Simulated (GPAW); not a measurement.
# GaN (P6_3mc): changed settings of a GW run in GPAW, part 2 of 2

A base run on GaN (P6_3mc), then changed inputs.

GPAW 26.7.0; PBE and many-body steps on it, plane waves. Known limits of the many-body steps: not at the basis limit; no spin-orbit coupling; coarse k mesh.

So far. Step 3 (Treatment of q = 0): Against G0W0 in GPAW (3×3×4 mesh, 73 bands, screening to 80 eV, Godby-Needs plasmon pole), the gap moves by −0.488 eV. Step 5 (Fit frequency of the plasmon pole): Against G0W0 in GPAW (3×3×4 mesh, 73 bands, screening to 80 eV, Godby-Needs plasmon pole), the gap moves by −0.023 eV.

The database entry behind the starting cell differs from later determinations by our own check (about 0.3 % short, ideal inner coordinate), so it need not match the best structure at ambient conditions.

### Step 6. Fewer bands

Level of this step: G0W0 on PBE, plane waves, PAW (GPAW).

run.py reads:

```python
import json
import numpy as np
from gpaw.mpi import world
from gpaw.response.g0w0 import G0W0

gw = G0W0('full.gpw',
    filename='gw',
    kpts=[0],
    bands=(6, 10),
    ecut=80,
    nbands=12,
    integrate_gamma='WS',
    ppa=True)
gw.calculate()
res = {mode: {k: v for k, v in r.items() if k != 'sigma_eskwn'}
       for mode, r in gw.all_results.items()}

if world.rank == 0:
    with open('result.json', 'w') as f:
        json.dump(res, f, default=lambda x: x.tolist())
```

On the command line:

```
$ mpirun -n 4 gpaw python run.py
```

Numbers of over 12 decimals in the logs are rounded to 6 here.

The program printed:

```text
Using integrator: PointIntegrator
FrequencyGridDescriptor(from 0.000+0.000j to 0.000+27.211j eV, 2 points)
Nonperiodic BCs:  [False False False]
Using integrator: PointIntegrator
FrequencyGridDescriptor(from 0.000+0.000j to 0.000+27.211j eV, 2 points)
Nonperiodic BCs:  [False False False]
  ___  _ _ _
 |   || | | |
 | | || | | |
 |__ ||_____|
 |___|

BZ k-points: Symmetries present (total): 6

  [... matrices ...]
36 k-points: 3 x 3 x 4 Monkhorst-Pack grid + [0.000000,0.000000,1/8]
10 k-points in the irreducible part of the Brillouin zone
       k-points in crystal coordinates                weights
   0:     0.00000000    0.00000000    0.00000000          1/36
   1:     0.00000000    0.00000000    0.25000000          2/36
   2:     0.00000000    0.00000000    0.50000000          1/36
[...]
8:     0.33333333    0.33333333    0.25000000          4/36
   9:     0.33333333    0.33333333    0.50000000          2/36

Distributing spins, k-points and bands (1 x 1 x 4) over 4 processes
Number of blocks: 1

Quasi particle states:
k-points (IBZ indices): [0]
Band range: (6, 10)
  [... matrices ...]
Computational parameters:
Plane wave cut-off: 80 eV
Number of bands: 12
Coulomb cutoff: None
Broadening: 0.1 eV

fxc modes: GW
Kernel: RPA
Using Godby-Needs plasmon-pole approximation:
  Fitting energy: i*E0, E0 = 1.000 Hartree
Summing all q:

Calculating screened Coulomb potential
No Coulomb truncation
FrequencyGridDescriptor(from 0.000+0.000j to 0.000+27.211j eV, 2 points)
Removing empty qpoint cache files...

Calculating chi0 body with:
    Ground state adapter containing:
    Number of spins: 1
    Number of kpoints: 36
    Number of irreducible kpoints: 10
    Number of completely occupied states: 8
    Number of partially occupied states: 8
    Occupied states memory: 1.1865234375 M / cpu

    Linear response parametrization:
    q_c: [0.0, 0.0, 0.0]
    Number of frequency points: 2
    Planewave cutoff: 80.0
    Number of bands: 12
    Number of planewaves: 73
    Broadening (eta): 1e-06
    comm.size: 4
    kncomm.size: 4
    blockcomm.size: 1

    Memory estimate of potentially large arrays:
        chi0_wGG: 0.162628 M / cpu
Integrating chi0 body.

Symmetries of q_c:
    Direct symmetries (Uq -> q): 6
    Indirect symmetries (TUq -> q): 6
In total 12 allowed symmetries.

  [... matrices ...]
10 groups of equivalent kpoints. 72.222222% reduction.

Integral kind: response function
Integrating chi0 head and wings.

Symmetries of q_c:
    Direct symmetries (Uq -> q): 6
    Indirect symmetries (TUq -> q): 6
In total 12 allowed symmetries.

  [... matrices ...]
10 groups of equivalent kpoints. 72.222222% reduction.

Integral kind: response function wings

Calculating chi0 body with:
    Ground state adapter containing:
    Number of spins: 1
    Number of kpoints: 36
    Number of irreducible kpoints: 10
    Number of completely occupied states: 8
    Number of partially occupied states: 8
    Occupied states memory: 1.1865234375 M / cpu

[... the further q-points ...]

Results:
f:      Occupation numbers
eps:     KS-eigenvalues [eV]
vxc:     KS vxc [eV]
exx:     Exact exchange [eV]
sigma:   Self-energies [eV]
dsigma:  Self-energy derivatives
Z:       Renormalization factors
qp:      QP-energies [eV]

k-point 0 (0): (0.000, 0.000, 0.000)                GW
band       f     eps     vxc     exx   sigma  dsigma       Z      qp
                                                                   GW
   6   1.000   6.574 -19.044 -22.780   4.246  -0.277   0.783   6.973
   7   1.000   6.574 -19.044 -22.780   4.246  -0.277   0.783   6.973
   8   0.000   8.624 -15.767 -11.194  -1.876  -0.212   0.825  10.850
   9   0.000  10.965 -15.203  -9.789  -2.151  -0.189   0.841  13.711
```

Run time: 5.6 s. Hardware: 4 MPI ranks of Arm Neoverse V1, shared host; peak memory 0.87 GiB; 22 s of CPU time.

This step gave:

```
G0W0 gap on the points computed              : 3.877 eV
least direct G0W0 gap on the computed points : 3.877 eV
Z at the valence top                         : 0.7833
Z at the conduction bottom                   : 0.8254
starting gap on the mesh                     : 2.050 eV
k of the valence top                         : 0, 0, 0
k of the conduction bottom                   : 0, 0, 0
```

### Step 7. Point off the mesh

run.py: that of step 6 with these lines changed.

```diff
@@ -7,6 +7,6 @@
     filename='gw',
-    kpts=[0],
+    kpts=[[0.137, 0.291, 0]],
     bands=(6, 10),
     ecut=80,
-    nbands=12,
+    nbands=73,
     integrate_gamma='WS',
```

On the command line:

```
$ mpirun -n 4 gpaw python run.py
```

The program printed:

```text

--- the script ended with ---
ValueError: Could not find k-point: [0.137, 0.291, 0]
```

Run time: 12 s. Hardware: 4 MPI ranks; peak memory 0.54 GiB.

The run stopped with an error after 12 s.

The program's words: ValueError: Could not find k-point: [0.137, 0.291, 0]

The fault put into this input: point off the mesh.

### Step 8. Correction for sheets without truncation

run.py: that of step 7 with these lines changed.

```diff
@@ -7,3 +7,3 @@
     filename='gw',
-    kpts=[[0.137, 0.291, 0]],
+    kpts=[0],
     bands=(6, 10),
@@ -11,4 +11,5 @@
     nbands=73,
-    integrate_gamma='WS',
-    ppa=True)
+    integrate_gamma='sphere',
+    ppa=True,
+    q0_correction=True)
 gw.calculate()
```

On the command line:

```
$ mpirun -n 4 gpaw python run.py
```

The program printed:

```text
Using integrator: PointIntegrator
FrequencyGridDescriptor(from 0.000+0.000j to 0.000+27.211j eV, 2 points)
Nonperiodic BCs:  [False False False]
Using integrator: PointIntegrator
FrequencyGridDescriptor(from 0.000+0.000j to 0.000+27.211j eV, 2 points)
Nonperiodic BCs:  [False False False]

--- the script ended with ---
AssertionError
```

Wall time 12 s (4 MPI ranks); peak memory 0.54 GiB.

The run stopped with an error after 12 s.

The fault put into this input: correction for sheets without truncation.

### Step 9. Side by side

Times are wall times on 4 MPI ranks of Arm Neoverse V1, shared host, good to a factor of about two.

```tsv
run	mesh	bands	screening cutoff (eV)	DFT gap (eV)	gap on the mesh (eV)	direct (eV)	time
base	3×3×4	73	80	2.050	3.372	3.372	12 s
treatment of q = 0	3×3×4	73	80	2.050	2.883	2.883	11 s
low response cutoff	3×3×4	73	30	2.050	3.034	3.034	12 s
fit frequency of the plasmon pole	3×3×4	73	80	2.050	3.348	3.348	12 s
fewer bands	3×3×4	12	80	2.050	3.877	3.877	5.6 s
```

### Step 10. What came out

| Property | Result |
| --- | --- |
| base | 3.372 eV |
| treatment of q = 0 | 2.883 eV |
| low response cutoff | 3.034 eV |
| fit frequency of the plasmon pole | 3.348 eV |
| fewer bands | 3.877 eV |
| known limits | not at the basis limit; no spin-orbit coupling; coarse k mesh |

Treatment of q = 0: −0.488 eV against base (keys changed: integrate_gamma). Low response cutoff: −0.337 eV against base (keys changed: ecut_chi). Fit frequency of the plasmon pole: −0.023 eV against base (keys changed: E0). Fewer bands: +0.506 eV against base (keys changed: nbands). Bands and cutoff are finite, so the gap is not at the basis limit. The miss can reach some tenths of an eV and take either sign; the mesh is an error of its own. These stock PAW sets were not made for GW; the filled d or f shell of Ga lies in the frozen core, which bears on start and correction. In the G0W0 runs levels were corrected at 1 k point alone, so a gap called «on the mesh» is the least over those, and an edge elsewhere would be missed. The 3×3×4 mesh is coarse for this cell, which bears on the long-range parts of exchange and screening. The many-body steps are scalar-relativistic: spin-orbit coupling is not in them.

[Paths, hosts, dates, memory and timing lines, banners, echoed tables and standing remarks are left out of the program output.]

[Logs are printed without paths, hosts, clocks, repeated set-up lines and the standing remarks that a program may print on its own settings, such as how far it seeks lower states.]

[Runs of the session that timed out or met a known fault of the program may be left out.]

[Hosts, paths, dates, database ids (printed as entryN), source tags and the programs' standing remarks are cut or masked in the printed files.]
